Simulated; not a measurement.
# Ga2FeSe4: parallel and opposed starts, part 2 of 2

A self-consistent run ends on one state, which hangs on the start. Several orders of Ga2FeSe4 are therefore started and their energies compared.

Plane-wave spin-polarised DFT; first run at PBEsol with U = 3.6 eV on Fe d; each input names its own settings.

So far, largest site moment (μB): step 2 (start 1: ferro +) 3.37; step 5 (start 4: antiferro q=(1/2,1/2,0) +−) 3.35; step 6 (start 5: antiferro q=(0,1/2,1/2) +−) 3.35; step 7 (start 6: antiferro q=(0,0,1/2) +−) 3.35; step 8 (run 7 (antiferro q=(1/2,1/2,0) +−)) 3.35.

In doubt: couplings from runs with rigid moments are approximate, which bears on exchange couplings and what follows from them.

## 9. Start 8: antiferro q=(1/2,1/2,1/2) +−

The same order again, its shells started from the orbital state of the lowest run.

Input file input.yaml:

```yaml
crystal:
  lattice:
    - [11.033064, 0.0, 0.0]
    - [5.516532, 5.516532, 0.0]
    - [5.516532, 0.0, 5.744866]
  atoms:
    - { symbol: Ga, position: [0.5, 0.5, 0.5] }
    - { symbol: Ga, position: [0.0, 0.5, 0.5] }
    - { symbol: Ga, position: [0.0, 0.0, 0.5] }
    - { symbol: Ga, position: [0.5, 0.0, 0.5] }
    - { symbol: Fe, position: [0.0, 0.0, 0.0], spin: 4.0 }
    - { symbol: Fe, position: [0.5, 0.0, 0.0], spin: -4.0 }
    - { symbol: Se, position: [0.8812835, 0.741215, 0.237433] }
    - { symbol: Se, position: [0.3812835, 0.741215, 0.237433] }
    - { symbol: Se, position: [0.8812835, 0.258785, 0.237433] }
    - { symbol: Se, position: [0.3812835, 0.258785, 0.237433] }
    - { symbol: Se, position: [0.3775015, 0.741215, 0.762567] }
    - { symbol: Se, position: [0.8775015, 0.741215, 0.762567] }
    - { symbol: Se, position: [0.8599315, 0.258785, 0.762567] }
    - { symbol: Se, position: [0.3599315, 0.258785, 0.762567] }
magnetization:
  spin_polarized: true
kpoints:
  mp_grid: { grid: [3, 6, 6] }
hamiltonian:
  xc: pbesol
  hubbard:
    occupation_matrices:
      a2_more:
        matrix:
          - [0.9965, 0.0, 0.0, 0.0, 0.0]
          - [0.0, 0.9917, 0.0, 0.0, 0.0]
          - [0.0, 0.0, 0.9917, 0.0, 0.0]
          - [0.0, 0.0, 0.0, 0.9868, 0.0]
          - [0.0, 0.0, 0.0, 0.0, 0.9883]
      a2_less:
        matrix:
          - [0.0712, 0.0, 0.0, -0.0065, 0.0]
          - [0.0, 0.1732, 0.0, 0.0, 0.0]
          - [0.0, 0.0, 0.1766, 0.0, 0.0]
          - [-0.0065, 0.0, 0.0, 0.9592, 0.0]
          - [0.0, 0.0, 0.0, 0.0, 0.106]
    sites:
      - { site: 4, l: d, u_eff: 3.6, starting_ns: [{ spin: up, occupation_matrix: a2_more }, { spin: down, occupation_matrix: a2_less }] }
      - { site: 5, l: d, u_eff: 3.6, starting_ns: [{ spin: up, occupation_matrix: a2_less }, { spin: down, occupation_matrix: a2_more }] }
    projectors: ortho-atomic
scf:
  occupations: { method: fermi_dirac, width: 0.02 }
  lower_state_search: "off"
checkpoint:
  write: ground.run
  compress: false
  write_wavefunctions: false
  write_every: 100000
```

Launch:

```sh
> dft run input.yaml --threads 4 --pin off --max-ram 8192MiB --backend cpu --events-out ev --progress --plain --runs-dir out
```

Elapsed: 2.8 min, on 4 threads of Arm Neoverse V1, shared host; peak memory 2.9 GiB; 11 min of CPU time.

The run ends antiferromagnetic, with moments up to 3.36 μB, 1.04 meV an atom below the first run in free energy.

It ends on the same state as the earlier run of this order.

## 10. Run 9 (ferro +)

The same order again, its shells started from the orbital state of the lowest run.

Input file input.yaml:

```yaml
crystal:
  lattice:
    - [5.516532, 0.0, 0.0]
    - [0.0, 5.516532, 0.0]
    - [0.0, 0.0, 5.744866]
  atoms:
    - { symbol: Ga, position: [0.0, 0.5, 0.5] }
    - { symbol: Ga, position: [0.5, 0.0, 0.5] }
    - { symbol: Fe, position: [0.0, 0.0, 0.0], spin: 4.0 }
    - { symbol: Se, position: [0.741215, 0.741215, 0.237433] }
    - { symbol: Se, position: [0.258785, 0.258785, 0.237433] }
    - { symbol: Se, position: [0.258785, 0.741215, 0.762567] }
    - { symbol: Se, position: [0.741215, 0.258785, 0.762567] }
magnetization:
  spin_polarized: true
kpoints:
  mp_grid: { grid: [6, 6, 6] }
hamiltonian:
  xc: pbesol
  hubbard:
    occupation_matrices:
      a2_more:
        matrix:
          - [0.9965, 0.0, 0.0, 0.0, 0.0]
          - [0.0, 0.9917, 0.0, 0.0, 0.0]
          - [0.0, 0.0, 0.9917, 0.0, 0.0]
          - [0.0, 0.0, 0.0, 0.9868, 0.0]
          - [0.0, 0.0, 0.0, 0.0, 0.9883]
      a2_less:
        matrix:
          - [0.0712, 0.0, 0.0, -0.0065, 0.0]
          - [0.0, 0.1732, 0.0, 0.0, 0.0]
          - [0.0, 0.0, 0.1766, 0.0, 0.0]
          - [-0.0065, 0.0, 0.0, 0.9592, 0.0]
          - [0.0, 0.0, 0.0, 0.0, 0.106]
    sites:
      - { site: 2, l: d, u_eff: 3.6, starting_ns: [{ spin: up, occupation_matrix: a2_more }, { spin: down, occupation_matrix: a2_less }] }
    projectors: ortho-atomic
scf:
  occupations: { method: fermi_dirac, width: 0.02 }
  lower_state_search: "off"
checkpoint:
  write: ground.run
  compress: false
  write_wavefunctions: false
  write_every: 100000
```

It took 68 s on 4 threads; peak memory 1.4 GiB; 4.4 min of CPU time.

The run ends ferromagnetic, with moments up to 3.37 μB.

It ends on the same state as the earlier run of this order.

## 11. The states side by side

Lowest of the starts tried; no proof of the ground state. Ranking, by row:

| typed order | final state | order kept | energy over the lowest (meV an atom) | energy (meV a magnetic atom) | largest moment (μB) | net moment (μB a cell) | atoms |
| --- | --- | --- | --- | --- | --- | --- | --- |
| antiferro q=(0,1/2,1/2) +- | antiferromagnetic | yes | 0 | 0 | 3.351 | 0 | 14 |
| antiferro q=(0,0,1/2) +- | antiferromagnetic | yes | 0.376 | 2.63 | 3.354 | 0 | 14 |
| antiferro q=(1/2,1/2,0) +- | antiferromagnetic | yes | 0.668 | 4.676 | 3.355 | 0 | 14 |
| antiferro q=(1/2,1/2,1/2) +- | antiferromagnetic | yes | 1.362 | 9.536 | 3.363 | 0 | 14 |
| ferro + | ferromagnetic | yes | 2.4 | 16.8 | 3.367 | 4 | 7 |

## 12. Check by the couplings

Couplings from a run on the lowest state (rigid moments), the nearest shells, then any above a tenth of the largest J:

| pair | distance (Å) | mean J (meV) | range within the shell (meV) |
| --- | --- | --- | --- |
| Fe–Fe | 5.52 | -0.279 | 0 |
| Fe–Fe | 5.74 | -1.24 | 0 |
| Fe–Fe | 7.80 | -0.808 | 0 |
| Fe–Fe | 7.96 | -0.644 | 0.0088 |
| Fe–Fe | 9.69 | -0.0249 | 0 |

With E = −Σ J e·e over ordered pairs, summed pair by pair out to 11.03 Å, the orders cost (meV a magnetic atom):

| typed order | self-consistent | from the couplings |
| --- | --- | --- |
| antiferro q=(0,1/2,1/2) +- | 0.0 | 0.0 |
| antiferro q=(0,0,1/2) +- | 2.6 | 2.1 |
| antiferro q=(1/2,1/2,0) +- | 4.7 | 5.2 |
| antiferro q=(1/2,1/2,1/2) +- | 9.5 | 10.1 |
| ferro + | 16.8 | 17.7 |

## 13. Results

```yaml
lowest_state_found: antiferromagnetic (typed antiferro q=(0,1/2,1/2) +−)
largest_site_moment_in_that_state: 3.35 μB
net_moment_a_cell_in_that_state: 0 μB
next_state: antiferromagnetic, 2.63 meV a magnetic atom higher
```

What this shows: Of the runs that finished, the antiferromagnetic state from the start «antiferro q=(0,1/2,1/2) +−» lies lowest, with moments up to 3.35 μB, 2.6 meV a magnetic atom below the next, another antiferromagnetic state. The moments on Fe change by no more than 1 % between the orders, so they keep their size. The couplings rank the orders as the self-consistent runs do; the largest miss is 0.924 meV, on an order at 16.8 meV.

Caveats: Only 5 distinct end states were reached, which is no proof of the ground state: further patterns and wavevectors are not in the ranking. The cell is a computed entry of a database, at its computed volume; whether it is the phase that this substance takes at low temperature was not checked, so the results belong to this structure alone. The program's own search for lower states was off in the run that this rests on.

[Logs and program files are shortened in this print: banners, set-up blocks, solver, clock and traceback lines can be left out without a mark of their own.]

[Logs are printed without paths, hosts, clocks, repeated set-up lines and the standing remarks that a program may print on its own settings, such as how far it seeks lower states.]

[Hosts, paths, dates, database ids (printed as entryN), source tags and the programs' standing remarks are cut or masked in the printed files.]

[Where a cell is said to come from a database of computed structures, the database is the Materials Project.]
